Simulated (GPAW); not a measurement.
# Cost against accuracy in the optics of CaS (Oldhamite), part 2 of 2

How far do the settings move the optical read-outs of CaS (Oldhamite)? The cell comes from an older database entry, whose edges can differ from later determinations, mostly by under a per cent.

GPAW 26.7.0; DFT, PBE, plane-wave PAW (GPAW data sets), scalar-relativistic, RPA, optical limit.

So far. Step 6 (Scissors of 1.2 eV): ε∞ goes from 4.69 to 4.14 and the main peak goes from 5.93 to 7.13 eV, at about the same cost with the bands' step included (this step alone took 12 s, against 11 s). Step 6 (Scissors of 1.2 eV): The most distinct maxima of the Im ε (base run) lie at 5.32, 5.92, 6.60 and 7.44 eV, the highest at 5.92 eV. 

The database entry behind the starting cell differs from later determinations by our own check (0.1 to 0.3 % short, probably kX units), so it need not match the best structure at ambient conditions.

**7. Scissors of 1.6 eV (continued)**

The runs together. Table of Im ε by photon energy; read off at these points:

| photon energy (eV) | base run | scissors of 1.6 eV |
| --- | --- | --- |
| 0.00 | 0 | 0 |
| 0.50 | 0.0162 | 0.00724 |
| 1.00 | 0.0347 | 0.0150 |
| 1.50 | 0.0589 | 0.0237 |
| 2.00 | 0.0961 | 0.0344 |
| 2.50 | 0.170 | 0.0484 |
| 3.00 | 0.456 | 0.0681 |
| 3.50 | 1.83 | 0.0997 |
| 4.00 | 3.09 | 0.161 |
| 4.50 | 4.08 | 0.355 |
| 5.00 | 5.12 | 1.50 |
| 5.32 | 5.51 | 2.32 |
| 5.50 | 4.93 | 2.86 |
| 5.92 | 6.58 | 3.54 |
| 6.00 | 6.49 | 3.74 |
| 6.50 | 6.16 | 4.86 |
| 6.60 | 6.35 | 5.15 |
| 7.00 | 5.42 | 5.41 |
| 7.44 | 6.12 | 6.43 |
| 7.50 | 6.01 | 6.60 |
| 8.00 | 4.66 | 5.68 |
| 8.50 | 3.74 | 5.77 |
| 9.00 | 2.80 | 6.14 |
| 9.50 | 1.88 | 5.47 |
| 10.00 | 1.37 | 4.02 |
| 10.50 | 1.33 | 2.99 |
| 11.00 | 1.29 | 2.15 |
| 11.50 | 1.58 | 1.35 |
| 12.00 | 1.85 | 1.35 |
| 12.18 | 1.90 | 1.32 |
| 12.50 | 1.68 | 1.39 |
| 13.00 | 1.19 | 1.59 |
| 13.50 | 0.990 | 1.81 |

ε∞ goes from 4.69 to 3.99 and the main peak goes from 5.93 to 7.53 eV, at about the same cost with the bands' step included (this step alone took 12 s, against 11 s).

The most distinct maxima of the Im ε (base run) lie at 5.32, 5.92, 6.60 and 7.44 eV, the highest at 5.92 eV. 

**8. Scissors of 2 eV**

The input, df.py:

```python
from gpaw.response.df import DielectricFunction

df = DielectricFunction('full.gpw', frequencies={'type': 'nonlinear', 'domega0': 0.03, 'omega2': 8},
                        ecut=50,
                        eta=0.15,
                        nbands=43,
                        eshift=2.0,
                        txt='df.txt')
for direction in ['x']:
    df.get_dielectric_function(xc='RPA', direction=direction, filename=f'df_{direction}.csv')
```

Launch:

```
$ OMP_NUM_THREADS=1 python df.py
```

Numbers of over 12 decimals in the logs are rounded to 6 here.

Output:

```text
Using integrator: PointIntegrator
NonLinearFrequencyDescriptor(from 0.000 to 81.130 eV, 521 points)
Nonperiodic BCs:  [False False False]
Using integrator: PointIntegrator
NonLinearFrequencyDescriptor(from 0.000 to 81.130 eV, 521 points)
Nonperiodic BCs:  [False False False]

Calculating chi0 body with:
    Ground state adapter containing:
    Number of spins: 1
    Number of kpoints: 1331
    Number of irreducible kpoints: 56
    Number of completely occupied states: 8
    Number of partially occupied states: 8

    Linear response parametrization:
    q_c: [0.0, 0.0, 0.0]
[...]
Calculating chi0 optical extensions with:
    Ground state adapter containing:
    Number of spins: 1
    Number of kpoints: 1331
    Number of irreducible kpoints: 56
    Number of completely occupied states: 8
    Number of partially occupied states: 8

    Linear response parametrization:
    Number of frequency points: 521
    Planewave cutoff: 50.0
    Number of bands: 43
    Number of planewaves: 27
    Broadening (eta): 0.15
Integrating chi0 head and wings.

Symmetries of q_c:
    Direct symmetries (Uq -> q): 48
    Indirect symmetries (TUq -> q): 0
In total 48 allowed symmetries.

56 groups of equivalent kpoints. 95.792637% reduction.

Integral kind: spectral function wings
```

It took 12 s on 1 thread of Arm Neoverse V1, shared host; peak memory 0.22 GiB.

Read-outs, printed or worked out from the files:

| Property | Result |
| --- | --- |
| electronic dielectric constant ε∞, mean over x, y and z (by symmetry where fewer were run) | 3.864 |
| main peak of Im epsilon, first axis | 7.933 eV |

The runs together. Im ε against photon energy; read off at these points:

| photon energy (eV) | base run | scissors of 2 eV |
| --- | --- | --- |
| 0.000 | 0 | 0 |
| 0.250 | 0.00799 | 0.00304 |
| 0.500 | 0.0162 | 0.00613 |
| 0.750 | 0.0250 | 0.00931 |
| 1.000 | 0.0347 | 0.0126 |
| 1.250 | 0.0458 | 0.0161 |
| 1.500 | 0.0589 | 0.0199 |
| 1.750 | 0.0751 | 0.0240 |
| 2.000 | 0.0961 | 0.0285 |
| 2.250 | 0.125 | 0.0335 |
| 2.500 | 0.170 | 0.0393 |
| 2.750 | 0.250 | 0.0460 |
| 3.000 | 0.456 | 0.0538 |
| 3.250 | 1.04 | 0.0633 |
| 3.500 | 1.83 | 0.0751 |
| 3.750 | 2.35 | 0.0901 |
| 4.000 | 3.09 | 0.110 |
| 4.250 | 3.54 | 0.138 |
| 4.500 | 4.08 | 0.182 |
| 4.750 | 4.37 | 0.262 |
| 5.000 | 5.12 | 0.471 |
| 5.250 | 5.41 | 1.06 |
| 5.318 | 5.51 | 1.24 |
| 5.500 | 4.93 | 1.85 |
| 5.750 | 5.73 | 2.38 |
| 5.918 | 6.59 | 2.93 |
| 6.000 | 6.49 | 3.13 |
| 6.250 | 5.48 | 3.58 |
| 6.500 | 6.16 | 4.12 |
| 6.602 | 6.35 | 4.40 |
| 6.750 | 6.00 | 4.41 |
| 7.000 | 5.42 | 5.15 |
| 7.250 | 5.70 | 5.46 |
| 7.438 | 6.12 | 5.28 |
| 7.500 | 6.01 | 4.99 |
| 7.750 | 6.02 | 5.75 |
| 7.907 | 5.39 | 6.61 |
| 8.000 | 4.66 | 6.54 |
| 8.250 | 4.00 | 5.52 |
| 8.500 | 3.74 | 6.20 |
| 8.750 | 3.39 | 6.06 |
| 9.000 | 2.80 | 5.47 |
| 9.250 | 2.46 | 5.75 |
| 9.500 | 1.88 | 6.06 |
| 9.750 | 1.37 | 6.09 |
| 10.000 | 1.37 | 4.71 |
| 10.250 | 1.28 | 4.04 |
| 10.500 | 1.33 | 3.79 |
| 10.750 | 1.36 | 3.44 |
| 11.000 | 1.29 | 2.83 |
| 11.250 | 1.35 | 2.50 |
| 11.500 | 1.58 | 1.91 |
| 11.750 | 1.58 | 1.41 |
| 12.000 | 1.85 | 1.39 |
| 12.181 | 1.90 | 1.30 |
| 12.250 | 1.87 | 1.30 |
| 12.500 | 1.68 | 1.36 |
| 12.750 | 1.37 | 1.38 |
| 13.000 | 1.19 | 1.31 |
| 13.250 | 1.06 | 1.38 |
| 13.500 | 0.990 | 1.61 |
| 13.750 | 0.880 | 1.61 |

ε∞ goes from 4.69 to 3.86 and the main peak goes from 5.93 to 7.93 eV, at about the same cost with the bands' step included (this step alone took 12 s, against 11 s).

**9. Runs side by side**

Times include the step that made the bands; memory is that of the last step alone.

Times are for 1 thread of Arm Neoverse V1, shared host. The series side by side:

| no. | run | electronic dielectric constant ε∞, mean over x, y and z (by symmetry where fewer were run) | main peak of Im epsilon, first axis (eV) | time | memory (GiB) |
| --- | --- | --- | --- | --- | --- |
| 1 | dielectric function, RPA | 4.694 | 5.928 | 1.7 min | 0.22 |
| 2 | scissors of 0.4 eV | 4.485 | 6.329 | 1.7 min | 0.22 |
| 3 | scissors of 0.8 eV | 4.302 | 6.730 | 1.7 min | 0.22 |
| 4 | scissors of 1.2 eV | 4.140 | 7.127 | 1.7 min | 0.22 |
| 5 | scissors of 1.6 eV | 3.995 | 7.528 | 1.7 min | 0.22 |
| 6 | scissors of 2 eV | 3.864 | 7.933 | 1.7 min | 0.22 |

**10. Outcome**

| Quantity | Value |
| --- | --- |
| electronic dielectric constant ε∞, mean over x, y and z (by symmetry where fewer were run) (RPA) | 4.69 |
| main peak of Im epsilon, first axis | 5.93 eV |

ε∞ moves most in “scissors of 2 eV” (-18 %), “scissors of 1.6 eV” (-15 %) and “scissors of 1.2 eV” (-12 %). On the mesh the gap is 2.40 eV and the least direct gap 3.20 eV, so on this mesh the band edges lie at different points. Across the runs of step 9 the electronic dielectric constant ε∞, mean over x, y and z (by symmetry where fewer were run) runs from 3.86 (scissors of 2 eV) to 4.69 (dielectric function, RPA). Excitons and phonon-assisted transitions are missing; PBE gaps are as a rule too small, which pulls the onset down and ε∞ up. The sum runs over mesh points, so small or evenly spaced maxima can still be ripples of the mesh.

[Machine, clock and banner lines and Python warnings are left out of the logs.]

[Logs are printed without paths, hosts, clocks, repeated set-up lines and the standing remarks that a program may print on its own settings, such as how far it seeks lower states.]

[Hosts, paths, dates, database ids (printed as entryN), source tags and the programs' standing remarks are cut or masked in the printed files.]
